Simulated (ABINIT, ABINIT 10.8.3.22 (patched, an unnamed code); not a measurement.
## A GW chain in ABINIT: CaO (Fm-3m)

Wanted: ground state, empty states, screening and self-energy for CaO (Fm-3m).

Program: ABINIT 10.8.3.22 (patched build). Level of theory: PBE and many-body steps on it, plane waves. Results are calculated unless marked as measured.

Report form: the programs' logs are mostly left out.

## Step 1: Set-up

It takes space group Fm-3m (No. 225, cubic). Conventional cell: a = 4.807 Å, b = 4.807 Å, c = 4.807 Å, α = 90.00°, β = 90.00°, γ = 90.00°. Nearest to Ca lie 6 O at 2.40 Å. Nearest to O lie 6 Ca at 2.40 Å. Farther neighbours and most contacts between anions are not listed.

The cell and positions are those that the Materials Project relaxed with its own functionals (PBE, PBE+U or r2SCAN), kept fixed.

## Step 2: Ground state

This step: ABINIT 10.8.3.22 (patched build); DFT, PBE, plane waves, norm-conserving pseudopotentials.

The ground-state density comes first.

Contents of run.abi:

```
acell 3*1.0 Angstrom
rprim 
  -0.000000000000 2.403555696000 2.403555696000
  2.403555696000 -0.000000000000 2.403555696000
  2.403555696000 2.403555696000 -0.000000000000
ntypat 2
znucl 20 8
natom 2
typat 1 2
xred 
  0.000000000000 0.000000000000 0.000000000000
  0.500000000000 0.500000000000 0.500000000000
pp_dirpath "pseudos"
pseudos "Ca.upf, O.upf"
ecut 36
ngkpt 8 8 8
nshiftk 1
shiftk 0 0 0
kptopt 1
chksymbreak 0
nband 13
occopt 1
tolvrs 1e-10
nstep 60
prtwf 0
optforces 0
optstress 0
indata_prefix "in"
outdata_prefix "out"
tmpdata_prefix "tmp"
```

Command:

```bash
$ abinit run.abi > log
```

Elapsed: 25 s, on 1 MPI rank of Arm Neoverse V1, shared host; peak memory 0.07 GiB.

Numbers from this step:

```yaml
total_energy: -1507.1538 eV
gap: 3.662 eV
k_of_the_valence_top: 0, 0, 0
k_of_the_conduction_bottom: 0.5, 0.5, 0
least_direct_gap: 4.035 eV
```

The gap is indirect, with the least direct gap 0.37 eV higher.

## Step 3: Bands along the symmetry lines

Levels along a band path, at the cheap level, show where the edges lie and whether the meshes to come will hold them.

Contents of run.abi:

```
acell 3*1.0 Angstrom
rprim 
  -0.000000000000 2.403555696000 2.403555696000
  2.403555696000 -0.000000000000 2.403555696000
  2.403555696000 2.403555696000 -0.000000000000
ntypat 2
znucl 20 8
natom 2
typat 1 2
xred 
  0.000000000000 0.000000000000 0.000000000000
  0.500000000000 0.500000000000 0.500000000000
pp_dirpath "pseudos"
pseudos "Ca.upf, O.upf"
ecut 36
iscf -2
irdden 1
kptopt 0
nkpt 50
kpt 
  0.00000000 0.00000000 0.00000000
  0.06250000 0.00000000 0.06250000
  0.12500000 0.00000000 0.12500000
  0.18750000 0.00000000 0.18750000
  0.25000000 0.00000000 0.25000000
  0.31250000 0.00000000 0.31250000
  0.37500000 0.00000000 0.37500000
  0.43750000 0.00000000 0.43750000
  0.50000000 0.00000000 0.50000000
  0.51562500 0.03125000 0.51562500
  0.53125000 0.06250000 0.53125000
  0.54687500 0.09375000 0.54687500
  0.56250000 0.12500000 0.56250000
  0.57812500 0.15625000 0.57812500
  0.59375000 0.18750000 0.59375000
  0.60937500 0.21875000 0.60937500
  0.62500000 0.25000000 0.62500000
  0.37500000 0.37500000 0.75000000
  0.32812500 0.32812500 0.65625000
  0.28125000 0.28125000 0.56250000
  0.23437500 0.23437500 0.46875000
  0.18750000 0.18750000 0.37500000
  0.14062500 0.14062500 0.28125000
  0.09375000 0.09375000 0.18750000
  0.04687500 0.04687500 0.09375000
  0.00000000 0.00000000 0.00000000
  0.06250000 0.06250000 0.06250000
  0.12500000 0.12500000 0.12500000
  0.18750000 0.18750000 0.18750000
  0.25000000 0.25000000 0.25000000
  0.31250000 0.31250000 0.31250000
  0.37500000 0.37500000 0.37500000
  0.43750000 0.43750000 0.43750000
  0.50000000 0.50000000 0.50000000
  0.50000000 0.46875000 0.53125000
  0.50000000 0.43750000 0.56250000
  0.50000000 0.40625000 0.59375000
  0.50000000 0.37500000 0.62500000
  0.50000000 0.34375000 0.65625000
  0.50000000 0.31250000 0.68750000
  0.50000000 0.28125000 0.71875000
  0.50000000 0.25000000 0.75000000
  0.50000000 0.21875000 0.71875000
  0.50000000 0.18750000 0.68750000
  0.50000000 0.15625000 0.65625000
  0.50000000 0.12500000 0.62500000
  0.50000000 0.09375000 0.59375000
  0.50000000 0.06250000 0.56250000
  0.50000000 0.03125000 0.53125000
  0.50000000 0.00000000 0.50000000
istwfk *1
nband 15
nbdbuf 2
tolwfr 1e-08
nstep 40
prtwf 0
prtvol 0
indata_prefix "in"
outdata_prefix "out"
tmpdata_prefix "tmp"
```

Command:

```bash
$ abinit run.abi > log
```

Wall time 21 s (1 MPI rank); peak memory 0.08 GiB.

This step gave:

* gap: 3.662 eV
* k of the valence top: 0, 0, 0
* k of the conduction bottom: 0.5, 0, 0.5
* least direct gap: 4.035 eV

The gap is 3.662 eV, as in the run before at this level.

Electronic bands along the path, in eV, zero at the top of the highest filled band; v1 is the highest filled band, c1 the lowest empty one:

| point | v4 | v3 | v2 | v1 | c1 | c2 | c3 | c4 |
| --- | --- | --- | --- | --- | --- | --- | --- | --- |
| Γ | -15.47 | 0.00 | 0.00 | 0.00 | 4.74 | 6.24 | 6.24 | 6.24 |
| halfway | -14.95 | -1.67 | -0.30 | -0.30 | 4.72 | 6.63 | 8.06 | 8.06 |
| X | -15.24 | -1.30 | -0.37 | -0.37 | 3.66 | 8.05 | 8.89 | 9.52 |
| halfway | -15.12 | -1.28 | -0.69 | -0.50 | 4.09 | 8.24 | 8.93 | 9.14 |
| U | -14.87 | -1.33 | -1.20 | -0.78 | 5.15 | 7.99 | 8.56 | 9.04 |
| jump to K | -14.87 | -1.33 | -1.20 | -0.78 | 5.15 | 7.99 | 8.56 | 9.04 |
| halfway | -14.71 | -1.80 | -0.92 | -0.55 | 6.11 | 7.05 | 7.21 | 8.04 |
| Γ | -15.47 | 0.00 | 0.00 | 0.00 | 4.74 | 6.24 | 6.24 | 6.24 |
| halfway | -14.81 | -1.52 | -0.65 | -0.65 | 6.26 | 6.87 | 7.19 | 7.19 |
| L | -14.30 | -2.62 | -1.19 | -1.19 | 7.05 | 8.35 | 8.35 | 8.52 |
| halfway | -14.57 | -2.03 | -1.12 | -1.04 | 6.75 | 6.83 | 8.75 | 8.94 |
| W | -14.86 | -1.27 | -1.05 | -1.05 | 6.32 | 6.32 | 8.39 | 9.53 |
| halfway | -15.04 | -1.25 | -0.84 | -0.66 | 4.49 | 8.28 | 8.30 | 9.41 |
| X | -15.24 | -1.30 | -0.37 | -0.37 | 3.66 | 8.05 | 8.89 | 9.52 |

## Step 4: Empty states on the mesh, 4×4×4 mesh, 98 bands

The sums over transitions need many empty states on a uniform mesh; this step solves for them.

Contents of run.abi:

```
acell 3*1.0 Angstrom
rprim 
  -0.000000000000 2.403555696000 2.403555696000
  2.403555696000 -0.000000000000 2.403555696000
  2.403555696000 2.403555696000 -0.000000000000
ntypat 2
znucl 20 8
natom 2
typat 1 2
xred 
  0.000000000000 0.000000000000 0.000000000000
  0.500000000000 0.500000000000 0.500000000000
pp_dirpath "pseudos"
pseudos "Ca.upf, O.upf"
ecut 36
ngkpt 4 4 4
nshiftk 1
shiftk 0 0 0
kptopt 1
chksymbreak 0
iscf -2
irdden 1
istwfk *1
nband 98
nbdbuf 8
tolwfr 1e-09
nstep 60
prtvol 0
indata_prefix "in"
outdata_prefix "out"
tmpdata_prefix "tmp"
```

Command:

```bash
$ abinit run.abi > log
```

Wall time 37 s (1 MPI rank); peak memory 0.08 GiB.

Numbers from this step:

| Property | Result |
| --- | --- |
| gap | 3.662 eV |
| k of the valence top | 0, 0, 0 |
| k of the conduction bottom | 0.5, 0.5, 0 |
| least direct gap | 4.035 eV |
| k points computed | 8 |
| lowest point of the top converged band, above the valence top | 104.9960 eV |

On this mesh the gap is 3.662 eV.

## Step 5: Screening, 4×4×4 mesh, 90 bands, screening to 217.7 eV

The RPA dielectric matrix is built and inverted for each q.

This step: RPA screening on PBE, plane waves, norm-conserving pseudopotentials.

run.abi: that of step 4 with these lines changed.

```diff
@@ -20,10 +20,11 @@
 chksymbreak 0
-iscf -2
-irdden 1
 istwfk *1
-nband 98
-nbdbuf 8
-tolwfr 1e-09
-nstep 60
-prtvol 0
+occopt 1
+irdwfk 1
+optdriver 3
+nband 90
+ecuteps 8
+inclvkb 2
+awtr 1
+symchi 1
 indata_prefix "in"
```

Command:

```bash
$ abinit run.abi > log
```

It took 37 s on 1 MPI rank; peak memory 0.26 GiB.

This step gave:

```
ε∞ with local fields, on this mesh, along the program's q direction : 3.681
the same without local fields                                       : 4.04
plasma frequency                                                    : 28.19 eV
plane waves in the screening matrix                                 : 181
```

Local fields lower ε∞ by 9 %. On a Γ-centred mesh this coarse the value itself is usually too large, while a short band sum pulls it down.

## Step 6: Self-energy, 4×4×4 mesh, 90 bands, screening to 217.7 eV

The self-energy is evaluated for the states that the input lists, and the levels follow from it, in one-shot runs by the linearised quasiparticle equation.

This step: G0W0 on PBE, plane waves, norm-conserving pseudopotentials.

run.abi: that of step 5 with these lines changed.

```diff
@@ -23,8 +23,17 @@
 irdwfk 1
-optdriver 3
+optdriver 4
 nband 90
+gwcalctyp 0
+ecutsigx 36
+symsigma 1
+nkptgw 2
+kptgw 
+  0.0000000000 0.0000000000 0.0000000000
+  0.5000000000 0.5000000000 0.0000000000
+bdgw 
+  6 12
+  7 10
 ecuteps 8
-inclvkb 2
-awtr 1
-symchi 1
+irdscr 1
+ppmodel 1
 indata_prefix "in"
```

Command:

```bash
$ abinit run.abi > log
```

Elapsed: 19 s, on 1 MPI rank; peak memory 0.28 GiB.

Numbers from this step:

| Quantity | Value |
| --- | --- |
| G0W0 gap on the points computed | 5.739 eV |
| starting gap on the mesh | 3.662 eV |
| k of the valence top | 0, 0, 0 |
| k of the conduction bottom | 0.5, 0.5, 0 |
| Z at the valence top | 0.782 |
| Z at the conduction bottom | 0.851 |
| least direct G0W0 gap on the computed points | 6.165 eV |

The gap on the mesh goes from 3.66 eV to 5.74 eV, a correction of +2.08 eV.

Limits: finite bands, cutoff and mesh; coarse k mesh. v1 is the top filled band, c1 the lowest empty one. Levels before and after the correction, in eV, zero at the valence-band top of each column:

|  | conduction bottom | valence top |
| --- | --- | --- |
| Kohn-Sham | 3.66 | 0.00 |
| G0W0 | 5.74 | 0.00 |

|  | level | energy (eV) |
| --- | --- | --- |
| Kohn-Sham | Γ v3-v1 | 0.000 |
| Kohn-Sham | Γ c1 | 4.745 |
| Kohn-Sham | Γ c2-c4 | 6.237 |
| Kohn-Sham | (0.5 0.5 0) v2-v1 | -0.374 |
| Kohn-Sham | (0.5 0.5 0) c1 | 3.662 |
| Kohn-Sham | (0.5 0.5 0) c2 | 8.050 |
| G0W0 | Γ v3-v1 | 0.000 |
| G0W0 | Γ c1 | 6.165 |
| G0W0 | Γ c2-c4 | 9.006 |
| G0W0 | (0.5 0.5 0) v2-v1 | -0.485 |
| G0W0 | (0.5 0.5 0) c1 | 5.739 |
| G0W0 | (0.5 0.5 0) c2 | 11.073 |

## Step 7: Where the time went

Times are wall times on 1 MPI rank of Arm Neoverse V1, shared host, good to a factor of about two.

| step | time | share | memory (GiB) |
| --- | --- | --- | --- |
| ground state | 25 s | 18 % | 0.07 |
| bands along the symmetry lines | 21 s | 15 % | 0.08 |
| empty states on the mesh | 37 s | 27 % | 0.08 |
| screening | 37 s | 26 % | 0.26 |
| self-energy | 19 s | 13 % | 0.28 |

## Step 8: Results

```
PBE gap              : 3.66 eV, indirect
G0W0 gap on the mesh : 5.74 eV
GW settings          : 4×4×4 mesh, 90 bands, screening to 217.7 eV, Godby-Needs plasmon pole
known limits         : not at the basis limit; coarse k mesh
```

G0W0 moves the gap on the mesh from 3.66 eV to 5.74 eV (+2.08 eV), with Z of 0.78 and 0.85 at the edges. Local fields lower the RPA ε∞ on this mesh from 4.04 to 3.68; a Γ-centred mesh this coarse tends to raise both, most where the direct gap is narrow, while a short band sum lowers them. Only 2 of the mesh's irreducible points were corrected, so a valley elsewhere could overtake. Bands and cutoff are finite, so the gap is not at the basis limit. The miss can reach some tenths of an eV and take either sign; the mesh is an error of its own. In the G0W0 run levels were corrected at 2 k points alone, so a gap called «on the mesh» is the least over those, and an edge elsewhere would be missed. The 4×4×4 mesh is coarse for this cell, which bears on the long-range parts of exchange and screening.

[Paths, hosts, dates, memory and timing lines, banners, echoed tables and standing remarks are left out of the program output.]

[Logs are printed without paths, hosts, clocks, repeated set-up lines and the standing remarks that a program may print on its own settings, such as how far it seeks lower states.]

[Runs of the session that timed out or met a known fault of the program may be left out.]

[Hosts, paths, dates, database ids (printed as entryN), source tags and the programs' standing remarks are cut or masked in the printed files.]

[G0W0 gaps are taken among the corrected bands and points alone; a level outside them can change the order at an edge.]

[Where the unnamed code stands beside ABINIT at settings called matched, ABINIT's density can come from a denser mesh and the files from another edition; pairs whose starting gaps differed by over 0.03 eV were left out, so agreement reads better than it is.]
